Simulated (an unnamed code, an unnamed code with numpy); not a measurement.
# RaF2: band edges against volume, part 2 of 2

Aim: follow the gap, extrema and masses of RaF2 with volume.

unnamed code; DFT PBEsol, scalar-relativistic, plane waves, PAW.

So far, gap (eV): step 3 (curvature at the band edges) 5.94; step 6 (V/V0 1.05) 5.78; step 9 (V/V0 1.025) 5.86.

The database entry behind the starting cell is an old determination (1936), so it need not match the best structure at ambient conditions.

## 12. Effective masses, V/V0 0.975

The input, input.yaml:

```yaml
crystal:
  lattice:
    - [0.0, 3.1572424324, 3.1572424324]
    - [3.1572424324, 0.0, 3.1572424324]
    - [3.1572424324, 3.1572424324, 0.0]
  atoms:
    - { symbol: Ra, position: [0.0, 0.0, 0.0] }
    - { symbol: F, position: [0.25, 0.25, 0.25] }
    - { symbol: F, position: [0.75, 0.75, 0.75] }
kpoints:
  mp_grid: { grid: [6, 6, 6] }
hamiltonian:
  xc: pbesol
scf:
  occupations: { method: gaussian, width: 0.01 }
  n_extra_bands: 9
output:
  eigenvalues: true
  eigenstates:
    kpoints:
      - [0.0, 0.0, 0.0]
      - [0.0, 0.004019926, 0.004019926]
      - [0.004019926, 0.0, 0.004019926]
      - [0.004019926, 0.004019926, 0.0]
      - [0.002842517, 0.002842517, 0.005685034]
      - [-0.002842517, 0.002842517, 0.0]
      - [0.002842517, 0.005685034, 0.002842517]
      - [-0.002842517, 0.0, 0.002842517]
      [... 98 more points cut here ...]
checkpoint:
  read: start.run
  write: ck
  compress: false
  write_wavefunctions: false
  write_every: 100000
```

Launch:

```sh
> dft run input.yaml --threads 4 --pin off --max-ram 9216MiB --backend cpu --events-out ev --progress --plain --runs-dir out
```

The job ended after 2.4 s (4 threads of Arm Neoverse V2, shared host; peak memory 0.45 GiB; 9 s of CPU time).

Principal masses from central differences at 0.008 and 0.03 1/Å; none where several bands meet, where no mass tensor could be fitted or where the gap at the point is too small for a parabola. Band extrema:

| band | point | k1 | k2 | k3 | valleys in the zone | degeneracy | E - E_VBM (eV) | direct gap there (eV) | m1 (m_e) | m2 (m_e) | m3 (m_e) | DOS mass of one valley (m_e) | conductivity mass (m_e) | non-parabolicity (1/eV) |
| --- | --- | --- | --- | --- | --- | --- | --- | --- | --- | --- | --- | --- | --- | --- |
| conduction | Γ | 0 | 0 | 0 | 1 | 1 | 6.023 | 6.222 | 0.408 | 0.408 | 0.408 | 0.408 | 0.408 | - |
| valence | Γ-K 0.65 | 0 | 0.245 | -0.245 | 12 | 1 | 0 | 8.099 | 2.17 | 3.01 | 8.03 | 3.74 | 3.27 | - |

At V/V0 = 0.975 the gap is 6.02 eV, from Γ–K at 0.65 to Γ, against 5.86 eV (Γ–K at 0.65 to Γ) at 1.025.

## 13. Another volume, V/V0 0.95

The cell differs from the one that the last finished run ended in (a 4.465 → 4.427 Å, b 4.465 → 4.427 Å, c 4.465 → 4.427 Å).

The input, input.yaml:

```yaml
crystal:
  lattice:
    - [0.0, 3.1300234708, 3.1300234708]
    - [3.1300234708, 0.0, 3.1300234708]
    - [3.1300234708, 3.1300234708, 0.0]
  atoms:
    - { symbol: Ra, position: [0.0, 0.0, 0.0] }
    - { symbol: F, position: [0.25, 0.25, 0.25] }
    - { symbol: F, position: [0.75, 0.75, 0.75] }
kpoints:
  mp_grid: { grid: [6, 6, 6] }
hamiltonian:
  xc: pbesol
scf:
  occupations: { method: gaussian, width: 0.02 }
output:
  forces: true
  stress: true
  eigenvalues: true
```

Run time: 0.79 s. Hardware: 4 threads; peak memory 0.43 GiB; 2.6 s of CPU time.

The run ends at a pressure of 2.05 GPa.

## 14. Band mesh and path, V/V0 0.95

input.yaml, the sections that differ from step 13:

```yaml
kpoints:
  mp_grid: { grid: [6, 6, 6] }
  band_path:
    path:
      - [[0.0, 0.0, 0.0], [0.5, 0.0, 0.5], [0.625, 0.25, 0.625]]
      - [[0.375, 0.375, 0.75], [0.0, 0.0, 0.0], [0.5, 0.5, 0.5], [0.5, 0.25, 0.75], [0.5, 0.0, 0.5]]
    npoints: 8
scf:
  occupations: { method: gaussian, width: 0.01 }
  n_extra_bands: 9
output:
  eigenvalues: true
  boltztrap: { nscf_kmesh: [12, 12, 12] }
checkpoint:
  read: start.run
  write: ck
  compress: false
  write_wavefunctions: false
  write_every: 100000
# crystal, hamiltonian: as in step 13
```

The job ended after 2.5 s (4 threads; peak memory 0.41 GiB).

## 15. Effective masses, V/V0 0.95

input.yaml, the sections that differ from step 14:

```yaml
kpoints:
  mp_grid: { grid: [6, 6, 6] }
output:
  eigenvalues: true
  eigenstates:
    kpoints:
      - [0.0, 0.0, 0.0]
      - [0.0, 0.00398527, 0.00398527]
      - [0.00398527, 0.0, 0.00398527]
      - [0.00398527, 0.00398527, 0.0]
      - [0.002818011, 0.002818011, 0.005636022]
      - [-0.002818011, 0.002818011, 0.0]
      - [0.002818011, 0.005636022, 0.002818011]
      - [-0.002818011, 0.0, 0.002818011]
      [... 98 more points cut here ...]
# crystal, hamiltonian, scf, checkpoint: as in step 14
```

The job ended after 2.4 s (4 threads; peak memory 0.45 GiB; 8.9 s of CPU time).

Principal masses from central differences at 0.008 and 0.03 1/Å; none where several bands meet, where no mass tensor could be fitted or where the gap at the point is too small for a parabola. Band extrema:

| band | point | k1 | k2 | k3 | valleys in the zone | degeneracy | E - E_VBM (eV) | direct gap there (eV) | m1 (m_e) | m2 (m_e) | m3 (m_e) | DOS mass of one valley (m_e) | conductivity mass (m_e) | non-parabolicity (1/eV) |
| --- | --- | --- | --- | --- | --- | --- | --- | --- | --- | --- | --- | --- | --- | --- |
| conduction | Γ | 0 | 0 | 0 | 1 | 1 | 6.106 | 6.334 | 0.404 | 0.404 | 0.404 | 0.404 | 0.404 | - |
| valence | Γ-K 0.66 | 0 | 0.2457 | -0.2457 | 12 | 1 | 0 | 8.15 | 1.95 | 3 | 8.8 | 3.72 | 3.12 | - |

At V/V0 = 0.95 the gap is 6.11 eV, from Γ–K at 0.66 to Γ, against 6.02 eV (Γ–K at 0.65 to Γ) at 0.975.

## 16. The series

This step: DFT PBEsol, scalar-relativistic, plane waves, PAW (unnamed code with numpy post-processing).

Series, by row:

| V/V0 | pressure (GPa) | gap (eV) | VBM | CBM | electron conductivity mass (m_e) | hole conductivity mass (m_e) |
| --- | --- | --- | --- | --- | --- | --- |
| 1.05 | -3.2 | 5.777 | Γ-K 0.64 | Γ | 0.419 | 3.75 |
| 1.025 | -2.16 | 5.859 | Γ-K 0.65 | Γ | 0.408 | 3.59 |
| 1 | -0.96 | 5.941 | Γ-K 0.65 | Γ | 0.412 | 3.43 |
| 0.975 | 0.43 | 6.023 | Γ-K 0.65 | Γ | 0.408 | 3.27 |
| 0.95 | 2.05 | 6.106 | Γ-K 0.66 | Γ | 0.404 | 3.12 |

Table of gap by pressure:

| pressure (GPa) | gap (eV) |
| --- | --- |
| -3.20 | 5.78 |
| -2.16 | 5.86 |
| -0.96 | 5.94 |
| 0.43 | 6.02 |
| 2.05 | 6.11 |

## 17. Outcome

```json
{
  "V/V0, first and last": "1.05 and 0.95",
  "pressure (GPa), first and last": "-3.2 and 2.05",
  "gap (eV), first and last": "5.777 and 6.106",
  "VBM, first and last": "Γ-K 0.64 and Γ-K 0.66",
  "electron conductivity mass (m_e), first and last": "0.419 and 0.404",
  "hole conductivity mass (m_e), first and last": "3.75 and 3.12"
}
```

**Reading.** A parabola through the 4 points from -2.2 to 2.0 GPa with the conduction minimum at Γ gives a gap of 6.00 eV and a slope of 58 meV/GPa at zero pressure. The gap opens with pressure over the whole range. A real crystal may change phase within this range. Semilocal functionals usually give gaps that are too small, and light masses that are too light along with them. Spin–orbit coupling is left out, which can shift and split bands of the heavier elements. Heavy hole masses rest on level differences of a few meV, which the changing plane-wave count disturbs at this cutoff; they can be off by a quarter.

[Launcher and loader lines and one remark on files are left out of these logs.]

[Logs are printed without paths, hosts, clocks, repeated set-up lines and the standing remarks that a program may print on its own settings, such as how far it seeks lower states.]

[Hosts, paths, dates, database ids (printed as entryN), source tags and the programs' standing remarks are cut or masked in the printed files.]
